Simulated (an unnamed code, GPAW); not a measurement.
## Accuracy in the optics of Mn3ZnP (model structure)

How far do the settings move the optical read-outs of Mn3ZnP (model structure)? The cell was made here by substitution or stacking, whether or not such a phase is known. It was built so: All N replaced by P in the Pm-3m structure of Mn3ZnN. The cell is first relaxed with the unnamed code.

Main program and level: GPAW 26.7.0; DFT, PBE, plane-wave PAW (GPAW data sets), scalar-relativistic, RPA, optical limit.

This is a report of a sequence of runs, with most program output left out.

## 1. The starting structure

Symmetry: Pm-3m, No. 221, cubic system. The conventional cell has a = 4.109 Å, b = 4.109 Å, c = 4.109 Å, α = 90.00°, β = 90.00°, γ = 90.00°. Nearest to Zn lie 12 Mn at 2.91 Å. Nearest to Mn lie 2 P at 2.05 Å and 8 Mn at 2.91 Å and 4 Zn at 2.91 Å. Nearest to P lie 6 Mn at 2.05 Å. All N replaced by P in the Pm-3m structure of Mn3ZnN. Farther neighbours are not listed.

## 2. Relaxation

The structure was built or cut out here, so it is relaxed before any spectrum is computed.

This step: DFT, PBE, plane-wave PAW, default files, scalar-relativistic, relaxation (unnamed code).

input.yaml

```yaml
crystal:
  lattice:
    - [4.10925377, 0.0, 0.0]
    - [0.0, 4.10925377, 0.0]
    - [0.0, 0.0, 4.10925377]
  atoms:
    - { symbol: Zn, position: [0.0, 0.0, 0.0] }
    - { symbol: Mn, position: [0.5, 0.5, 0.0], spin: 4.0 }
    - { symbol: Mn, position: [0.5, 0.0, 0.5], spin: 4.0 }
    - { symbol: Mn, position: [0.0, 0.5, 0.5], spin: 4.0 }
    - { symbol: P, position: [0.5, 0.5, 0.5] }
magnetization:
  spin_polarized: true
kpoints:
  mp_grid: { grid: [6, 6, 6] }
scf:
  occupations: { method: fermi_dirac, width: 0.05 }
hamiltonian:
  xc: pbe
output:
  forces: true
  stress: true
relax:
  f_tol: 0.02
  max_steps: 50
  cell: {}
```

Run with:

```sh
$ dft run input.yaml --threads 1 --pin off --max-ram 4096MiB --backend cpu --events-out ev --progress --plain --runs-dir out
```

Wall time 57 s (1 thread of Intel Xeon 6975P-C (Granite Rapids), shared host); peak memory 0.52 GiB.

Relaxation path:

```
step  energy less that of the first step (eV)  largest force component (eV/Å)  pressure (GPa)  volume (Å³)
   1                                   0.0000                          0.0000           10.65        69.39
   2                                  -0.2506                          0.0000            8.46        73.86
   3                                  -0.3620                          0.0000           -3.01        84.95
   4                                  -0.3965                          0.0000           -0.54        81.73
   5                                  -0.3981                          0.0000           -0.24        81.15
   6                                  -0.3986                          0.0000            0.00        80.68
  7*                                  -0.4056                          0.0000            0.13        80.68
   8                                  -0.4056                          0.0000            0.01        80.92
  9*                                  -0.4057                          0.0000            0.01        80.92
```

Relaxation steps marked * repeat the geometry before them on a plane-wave basis chosen anew for their cell, so energy and pressure can jump there.

The run keeps the 48 symmetry operations that it works with, so distortions that break them were not tested.

```
conventional cell, symmetrised  before  after   change
                         a (Å)   4.109  4.325   +5.3 %
                         b (Å)   4.109  4.325   +5.3 %
                         c (Å)   4.109  4.325   +5.3 %
              volume (Å³/atom)   13.88  16.18  +16.6 %
```

The relaxed structure:

```xyz
5
Lattice="4.3254 0.0000 0.0000 0.0000 4.3254 0.0000 0.0000 0.0000 4.3254" Properties=species:S:1:pos:R:3 pbc="T T T"
Zn    0.0000    0.0000    0.0000
Mn    2.1627    2.1627    0.0000
Mn    2.1627    0.0000    2.1627
Mn    0.0000    2.1627    2.1627
P     2.1627    2.1627    2.1627
```

The relaxation ends with a pressure of 0.01 GPa.

## 3. Ground state

First the ground state: is it a metal or has it a gap?

This step: DFT, PBE, plane-wave PAW (GPAW data sets), scalar-relativistic, ground state (GPAW 26.7.0).

gs.py

```python
from ase import Atoms
from ase.dft.bandgap import bandgap
from gpaw import GPAW, PW, FermiDirac

atoms = Atoms(['Zn', 'Mn', 'Mn', 'Mn', 'P'],
              cell=[[4.325365690700, 0.000000000000, 0.000000000000],
                    [0.000000000000, 4.325365690700, 0.000000000000],
                    [0.000000000000, 0.000000000000, 4.325365690700]],
              scaled_positions=[[0.000000000000, 1.000000000000, 0.000000000000],
                                [0.500000000000, 0.500000000000, 0.000000000000],
                                [0.500000000000, 0.000000000000, 0.500000000000],
                                [1.000000000000, 0.500000000000, 0.500000000000],
                                [0.500000000000, 0.500000000000, 0.500000000000]],
              pbc=[True, True, True])
atoms.set_initial_magnetic_moments([0.0, 4.0, 4.0, 4.0, 0.0])
atoms.calc = GPAW(mode=PW(450), xc='PBE', kpts={'size': (5, 5, 5), 'gamma': True},
                  occupations=FermiDirac(0.05), maxiter=150, txt='gs.txt')
print('energy (eV)', atoms.get_potential_energy())
print('Fermi level (eV)', atoms.calc.get_fermi_level())
print('valence electrons', atoms.calc.get_number_of_electrons())
print('gap (eV)', bandgap(atoms.calc, output=None)[0])
print('direct gap (eV)', bandgap(atoms.calc, direct=True, output=None)[0])
print('moments', atoms.get_magnetic_moments().round(3).tolist())
atoms.calc.write('gs.gpw')
```

Run with:

```sh
$ OMP_NUM_THREADS=1 python gs.py
```

Numbers from this step:

| Property | Result |
| --- | --- |
| energy | -34.24 eV |
| Fermi energy | 6.652 eV |
| electrons | 62 |
| site moments | -0.109, 3.04, 3.04, 3.04, -0.1 μB |

There are states at the Fermi level within the smearing, so the occupations stay smeared and the carriers get a Drude term.

## 4. Bands for the response

The response needs many more empty bands than the density does.

This step: DFT, PBE, plane-wave PAW (GPAW data sets), scalar-relativistic, bands at fixed density (GPAW 26.7.0).

nscf.py

```python
from ase.dft.bandgap import bandgap
from gpaw import GPAW, FermiDirac

calc = GPAW('gs.gpw').fixed_density(kpts={'size': (8, 8, 8), 'gamma': True}, nbands=65, convergence={'bands': 59},
                                    occupations=FermiDirac(0.05), txt='nscf.txt')
print('gap (eV)', bandgap(calc, output=None)[0])
print('direct gap (eV)', bandgap(calc, direct=True, output=None)[0])
print('top band over the Fermi level (eV)', min(calc.get_eigenvalues(kpt=k)[58] for k in range(len(calc.get_ibz_k_points()))) - calc.get_fermi_level())
calc.write('full.gpw', mode='all')
```

Run with:

```sh
$ OMP_NUM_THREADS=1 python nscf.py
```

## 5. Dielectric function, RPA

Transitions between filled and empty bands, summed over the zone, give the optical response, so mesh, band count and broadening shape it.

The induced potential is part of this response.

This step: DFT, PBE, plane-wave PAW (GPAW data sets), scalar-relativistic, RPA, optical limit (GPAW 26.7.0).

df.py

```python
from gpaw.response.df import DielectricFunction

df = DielectricFunction('full.gpw', frequencies={'type': 'nonlinear', 'domega0': 0.03, 'omega2': 8},
                        ecut=80,
                        eta=0.1,
                        nbands=59,
                        rate=0.2,
                        txt='df.txt')
for direction in ['x']:
    df.get_dielectric_function(xc='RPA', direction=direction, filename=f'df_{direction}.csv')
```

Run with:

```sh
$ OMP_NUM_THREADS=1 python df.py
```

Sum at mesh points, not converged in k. Table of Im ε, E ∥ x by photon energy; read off at these points:

```
photon energy (eV)  Im ε, E ∥ x
              1.00         25.0
              1.50         20.3
              2.00         10.2
              2.50         9.51
              3.00         9.55
              3.50         11.2
              3.76         14.6
              4.00         13.7
              4.50         9.29
              5.00         6.25
              5.50         6.63
              6.00         5.04
              6.50         4.77
              7.00         3.92
              7.50         3.91
              8.00         4.01
              8.50         2.99
              9.00         3.14
              9.50         2.17
             10.00         1.44
             10.50         1.22
             11.00         1.31
             11.50         1.16
             12.00         1.01
             12.50        0.954
             13.00        0.729
             13.50        0.728
             14.00        0.644
             14.50        0.618
             15.00        0.670
             15.50        0.551
             16.00        0.579
             16.50        0.611
             17.00        0.550
```

The Im ε, E ∥ x has a distinct peak at 3.76 eV. 

## 6. Tetrahedron sum

Tetrahedron integration interpolates energies linearly between mesh points.

df.py: that of step 5 with these lines changed.

```diff
@@ -6,2 +6,3 @@
                         nbands=59,
+                        integrationmode='tetrahedron integration',
                         rate=0.2,
```

Run with:

```sh
$ OMP_NUM_THREADS=1 python df.py
```

The tetrahedron sum gives smoother curves; where it departs from the point sum, at least one of the two isn't converged on this mesh.

The Im ε has structure finer than the step of the table below, so its rows give means over 1 eV, whole bins alone (the curve runs from 0.619 to 17.5 eV). Peaks (eV: height): base run 3.8: 14.7; tetrahedron sum 3.8: 14.3.

The runs together. The Im ε by photon energy; means over each step:

```
photon energy (eV)  base run  tetrahedron sum
                 2      12.4             12.8
                 3      9.72             9.85
                 4      12.2             12.3
                 5      6.96             7.18
                 6      5.36             5.32
                 7      3.91             3.94
                 8      3.81             3.78
                 9      2.78             2.81
                10      1.53             1.59
                11      1.33             1.29
                12      1.01             1.03
                13     0.786            0.809
                14     0.634            0.650
                15     0.634            0.614
                16     0.569            0.586
```

## 7. Broadening, 0.02 eV

Only the lines' width or shape changes, not the transitions.

df.py: that of step 6 with these lines changed.

```diff
@@ -4,5 +4,4 @@
                         ecut=80,
-                        eta=0.1,
+                        eta=0.02,
                         nbands=59,
-                        integrationmode='tetrahedron integration',
                         rate=0.2,
```

Run with:

```sh
$ OMP_NUM_THREADS=1 python df.py
```

The Im ε has structure finer than the step of the table below, so its rows give means over 0.5 eV, whole bins alone (the curve runs from 0.619 to 17.5 eV). Peaks (eV: height): base run 3.76: 14.7; broadening, 0.02 eV 0.68: 53.9, 0.88: 47.9, 1.21: 35.0, 3.76: 18.6.

The runs together. Im ε against photon energy; means over each step:

```
photon energy (eV)  base run  broadening, 0.02 eV
               1.0      28.3                 30.0
               1.5      20.5                 22.0
               2.0      11.1                 10.4
               2.5      9.50                 9.31
               3.0      9.56                 9.47
               3.5      11.5                 11.8
               4.0      13.0                 14.0
               4.5      9.23                 9.39
               5.0      6.40                 5.98
               5.5      6.28                 6.43
               6.0      5.14                 5.02
               6.5      4.60                 4.66
               7.0      3.84                 3.76
               7.5      3.96                 4.03
               8.0      3.93                 4.06
               8.5      3.06                 2.99
               9.0      2.91                 2.99
               9.5      2.20                 2.15
              10.0      1.49                 1.42
              10.5      1.23                 1.15
              11.0      1.37                 1.38
              11.5      1.19                 1.17
              12.0     0.988                0.951
              12.5     0.933                0.931
              13.0     0.749                0.703
              13.5     0.723                0.722
              14.0     0.627                0.603
              14.5     0.623                0.608
              15.0     0.655                0.660
              15.5     0.561                0.539
              16.0     0.572                0.568
              16.5     0.598                0.603
              17.0     0.548                0.546
```

## 8. One more variant

In this try the input is made faulty on purpose, to show what that does.

df.py: that of step 7 with these lines changed.

```diff
@@ -4,3 +4,3 @@
                         ecut=80,
-                        eta=0.02,
+                        eta=0.005,
                         nbands=59,
```

Run with:

```sh
$ OMP_NUM_THREADS=1 python df.py
```

The run finished. A setting was moved off its sound value on purpose, so it serves as a test and not as the result.

The fault put into the input: a broadening far under the mesh's level spacing.

The base run's input doesn't have this fault.

The Im ε has structure finer than the step of the table below, so its rows give means over 1 eV, whole bins alone (the curve runs from 0.619 to 17.5 eV). Peaks (eV: height): sound run 3.8: 14.7; this run 0.7: 64.5, 0.7: 57.7, 0.9: 59.8, 1.0: 23.6, 1.2: 41.2, 1.3: 33.4, 3.8: 20.2.

The runs together. Table of Im ε by photon energy; means over each step:

```
photon energy (eV)  sound run  this run
                 2       12.4      12.1
                 3       9.72      9.64
                 4       12.2      13.0
                 5       6.96      6.85
                 6       5.36      5.43
                 7       3.91      3.73
                 8       3.81      3.94
                 9       2.78      2.79
                10       1.53      1.42
                11       1.33      1.32
                12       1.01     0.971
                13      0.786     0.760
                14      0.634     0.602
                15      0.634     0.632
                16      0.569     0.555
```

## 9. Results

**Reading.** The carriers' damping of 0.2 eV is typed, not computed; it shapes the response at the lowest energies. The magnetic state comes from one start and need not be the lowest. The curves end at 17 eV, about where the summed bands run out. The cell grew by 17 % in the relaxation, which can come from the guessed start or, where layers or molecules are weakly bound, from the missing dispersion term; a larger cell lowers ε. In this version of GPAW the matrix elements of the optical limit are incomplete, which can lower ε − 1 by up to a tenth where first-row anions or d states rule, and shift it by more in d metals. GPAW's carrier term has the form −ωp²/(ω + i·rate)², which damps like twice the rate and fails at low energy, so the curves leave the lowest energies out. In the base run the sum runs over mesh points 0.18 Å⁻¹ apart with no interpolation, so peaks are partly noise of the mesh, and the Drude plasma energy, a sum over the Fermi surface, isn't converged.

[Machine, clock and banner lines and Python warnings are left out of the logs.]

[Logs are printed without paths, hosts, clocks, repeated set-up lines and the standing remarks that a program may print on its own settings, such as how far it seeks lower states.]

[Hosts, paths, dates, database ids (printed as entryN), source tags and the programs' standing remarks are cut or masked in the printed files.]
